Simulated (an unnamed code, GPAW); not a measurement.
# Cost against accuracy in the optics of ZrS2 (model structure), part 2 of 2

Settings are changed, step by step, from a base run on ZrS2 (model structure). The structure is a model built here, which may or may not match a known phase. The cell is first relaxed with the unnamed code.

GPAW 26.7.0; DFT, LDA, plane-wave PAW (GPAW data sets), scalar-relativistic, RPA, optical limit.

So far. Step 3 (Ground state): There is a gap, 1.01 eV on this mesh (points off the mesh can give less), so no carriers' term is needed. Step 7 (Tetrahedron sum): The static polarisability goes from 4.75 to 4.33 Å and the strongest peak goes from 5.76 to 5.90 eV.

## Step 8: Another setting tried

In this try the input is made faulty on purpose, to show what that does.

The input, df.py:

```python
from gpaw.response.df import DielectricFunction

df = DielectricFunction('full.gpw', frequencies={'type': 'nonlinear', 'domega0': 0.03, 'omega2': 8},
                        ecut=50,
                        eta=0.005,
                        nbands=49,
                        truncation='2D',
                        txt='df.txt')
for direction in ['x']:
    df.get_polarizability(xc='RPA', direction=direction, filename=f'df_{direction}.csv')
```

Started as:

```bash
$ OMP_NUM_THREADS=1 python df.py
```

Numbers of over 12 decimals in the logs are rounded to 6 here.

What it wrote:

```text
Using integrator: PointIntegrator
NonLinearFrequencyDescriptor(from 0.000 to 70.275 eV, 506 points)
Nonperiodic BCs:  [False False  True]
Using integrator: PointIntegrator
NonLinearFrequencyDescriptor(from 0.000 to 70.275 eV, 506 points)
Nonperiodic BCs:  [False False  True]

Calculating chi0 body with:
    Ground state adapter containing:
    Number of spins: 1
    Number of kpoints: 324
    Number of irreducible kpoints: 37
    Number of completely occupied states: 12
    Number of partially occupied states: 12

    Linear response parametrization:
    q_c: [0.0, 0.0, 0.0]
    Number of frequency points: 506
    Planewave cutoff: 50.0
    Number of bands: 49
    Number of planewaves: 165
    Broadening (eta): 0.005

Integrating chi0 body.

Symmetries of q_c:
    Direct symmetries (Uq -> q): 12
    Indirect symmetries (TUq -> q): 0
In total 12 allowed symmetries.

37 groups of equivalent kpoints. 88.580247% reduction.

Integral kind: spectral function

Calculating chi0 optical extensions with:
    Ground state adapter containing:
    Number of spins: 1
    Number of kpoints: 324
    Number of irreducible kpoints: 37
    Number of completely occupied states: 12
    Number of partially occupied states: 12

    Linear response parametrization:
    Number of frequency points: 506
    Planewave cutoff: 50.0
    Number of bands: 49
    Number of planewaves: 165
    Broadening (eta): 0.005
Integrating chi0 head and wings.

Symmetries of q_c:
    Direct symmetries (Uq -> q): 12
    Indirect symmetries (TUq -> q): 0
In total 12 allowed symmetries.

37 groups of equivalent kpoints. 88.580247% reduction.

Integral kind: spectral function wings
```

The run finished. A setting was moved off its sound value on purpose, so it serves as a test and not as the result.

The fault put into the input: a broadening far under the mesh's level spacing.

The base run's input doesn't have this fault.

The static polarisability goes from 4.75 to 4.77 Å. The lines are 0.005 eV wide here and 0.15 eV there, which moves peaks by itself.

The absorbance of the free sheet has structure finer than the step of the table below, so its rows give means over 0.5 eV, whole bins alone (the curve runs from 0 to 15.0 eV). Peaks (eV: height): sound run 2.36: 10.8, 5.77: 15.1, 9.55: 9.59, 13.17: 6.14; this run 2.28: 20.5, 2.39: 21.1, 2.55: 20.5, 5.17: 21.7, 5.71: 22.8, 5.97: 20.0, 6.33: 20.2.

The runs together. Absorbance of the free sheet against photon energy; means over each step:

| photon energy (eV) | sound run (%) | this run (%) |
| --- | --- | --- |
| 0.5 | 0.0368 | 0.00124 |
| 1.0 | 0.216 | 0.00751 |
| 1.5 | 1.58 | 1.08 |
| 2.0 | 7.01 | 8.03 |
| 2.5 | 9.22 | 10.3 |
| 3.0 | 4.94 | 4.34 |
| 3.5 | 3.46 | 2.28 |
| 4.0 | 5.28 | 5.00 |
| 4.5 | 7.21 | 6.93 |
| 5.0 | 10.4 | 11.0 |
| 5.5 | 13.0 | 13.4 |
| 6.0 | 14.5 | 15.1 |
| 6.5 | 13.2 | 14.1 |
| 7.0 | 9.60 | 8.95 |
| 7.5 | 7.36 | 6.56 |
| 8.0 | 7.32 | 6.84 |
| 8.5 | 7.60 | 7.58 |
| 9.0 | 7.82 | 7.78 |
| 9.5 | 8.84 | 9.61 |
| 10.0 | 7.56 | 7.33 |
| 10.5 | 7.11 | 7.27 |
| 11.0 | 5.46 | 5.00 |
| 11.5 | 4.66 | 4.28 |
| 12.0 | 4.39 | 4.06 |
| 12.5 | 4.58 | 4.17 |
| 13.0 | 5.72 | 6.14 |
| 13.5 | 5.70 | 5.57 |
| 14.0 | 5.58 | 5.55 |
| 14.5 | 5.43 | 5.27 |

## Step 9: Scissors of 1 eV

A scissors shift moves all empty bands up rigidly, as a cheap stand-in for the quasiparticle correction.

df.py, as its differences from that of step 8:

```diff
@@ -4,5 +4,6 @@
                         ecut=50,
-                        eta=0.005,
+                        eta=0.15,
                         nbands=49,
                         truncation='2D',
+                        eshift=1,
                         txt='df.txt')
```

Started as:

```bash
$ OMP_NUM_THREADS=1 python df.py
```

What it wrote:

```text
Using integrator: PointIntegrator
NonLinearFrequencyDescriptor(from 0.000 to 70.275 eV, 506 points)
Nonperiodic BCs:  [False False  True]
Using integrator: PointIntegrator
NonLinearFrequencyDescriptor(from 0.000 to 70.275 eV, 506 points)
Nonperiodic BCs:  [False False  True]

Calculating chi0 body with:
    Ground state adapter containing:
    Number of spins: 1
    Number of kpoints: 324
    Number of irreducible kpoints: 37
    Number of completely occupied states: 12
    Number of partially occupied states: 12

    Linear response parametrization:
    q_c: [0.0, 0.0, 0.0]
[...]
Calculating chi0 optical extensions with:
    Ground state adapter containing:
    Number of spins: 1
    Number of kpoints: 324
    Number of irreducible kpoints: 37
    Number of completely occupied states: 12
    Number of partially occupied states: 12

    Linear response parametrization:
    Number of frequency points: 506
    Planewave cutoff: 50.0
    Number of bands: 49
    Number of planewaves: 165
    Broadening (eta): 0.15
Integrating chi0 head and wings.

Symmetries of q_c:
    Direct symmetries (Uq -> q): 12
    Indirect symmetries (TUq -> q): 0
In total 12 allowed symmetries.

37 groups of equivalent kpoints. 88.580247% reduction.

Integral kind: spectral function wings
```

Numbers from this step:

* static polarisability along x: 3.679 Å
* strongest absorbance peak: 6.763 eV
* peak absorbance: 17.29 %

The absorbance of the free sheet has structure finer than the step of the table below, so its rows give means over 0.5 eV, whole bins alone (the curve runs from 0 to 15.0 eV). Peaks (eV: height): base run 2.36: 10.8, 5.77: 15.1, 9.55: 9.59, 13.17: 6.14; scissors of 1 eV 3.34: 14.8, 6.76: 17.3, 10.52: 10.5.

The runs together. The absorbance of the free sheet by photon energy; means over each step:

| photon energy (eV) | base run (%) | scissors of 1 eV (%) |
| --- | --- | --- |
| 0.5 | 0.0368 | 0.0117 |
| 1.0 | 0.216 | 0.0510 |
| 1.5 | 1.58 | 0.151 |
| 2.0 | 7.01 | 0.467 |
| 2.5 | 9.22 | 2.59 |
| 3.0 | 4.94 | 10.1 |
| 3.5 | 3.46 | 12.6 |
| 4.0 | 5.28 | 6.60 |
| 4.5 | 7.21 | 4.47 |
| 5.0 | 10.4 | 6.55 |
| 5.5 | 13.0 | 8.71 |
| 6.0 | 14.5 | 12.3 |
| 6.5 | 13.2 | 15.0 |
| 7.0 | 9.60 | 16.5 |
| 7.5 | 7.36 | 14.9 |
| 8.0 | 7.32 | 10.9 |
| 8.5 | 7.60 | 8.28 |
| 9.0 | 7.82 | 8.17 |
| 9.5 | 8.84 | 8.43 |
| 10.0 | 7.56 | 8.64 |
| 10.5 | 7.11 | 9.69 |
| 11.0 | 5.46 | 8.29 |
| 11.5 | 4.66 | 7.77 |
| 12.0 | 4.39 | 5.96 |
| 12.5 | 4.58 | 5.08 |
| 13.0 | 5.72 | 4.78 |
| 13.5 | 5.70 | 4.98 |
| 14.0 | 5.58 | 6.17 |
| 14.5 | 5.43 | 6.17 |

The static polarisability goes from 4.75 to 3.68 Å and the strongest peak goes from 5.76 to 6.76 eV.

## Step 10: The ladder

Missteps, static runs and runs along another axis are left out of this table.

The runs compared:

| no. | run | static polarisability along x (Å) | strongest absorbance peak (eV) |
| --- | --- | --- | --- |
| 1 | dielectric function, RPA | 4.755 | 5.763 |
| 2 | tetrahedron sum | 4.328 | 5.904 |
| 3 | scissors of 1 eV | 3.679 | 6.763 |

## Step 11: Summary of results

| Item | Value |
| --- | --- |
| static polarisability along x | 4.75 Å |
| strongest absorbance peak | 5.76 eV |
| peak absorbance | 15.1 % |

**Reading.** The static polarisability, missteps apart, moves most in “scissors of 1 eV” (-23 %) and “tetrahedron sum” (-9 %). In the base run the highest peak of the absorbance is 15.1 % of normally incident light, at 5.76 eV (E ∥ x, up to 15 eV). Across the runs of step 10 the static polarisability along x runs from 3.68 Å (scissors of 1 eV) to 4.75 Å (dielectric function, RPA). Excitons and phonon-assisted transitions are missing; LDA gaps are as a rule too small, which pulls the onset down and the polarisability up. The sum runs over mesh points, so small or evenly spaced maxima can still be ripples of the mesh. GPAW gives the polarisability directly, with the Coulomb interaction cut off across the sheet. In this version of GPAW the matrix elements of the optical limit are incomplete, which can lower ε − 1 by up to a tenth where first-row anions or d states rule, and shift it by more in d metals.

[Machine, clock and banner lines and Python warnings are left out of the logs.]

[Logs are printed without paths, hosts, clocks, repeated set-up lines and the standing remarks that a program may print on its own settings, such as how far it seeks lower states.]

[Hosts, paths, dates, database ids (printed as entryN), source tags and the programs' standing remarks are cut or masked in the printed files.]
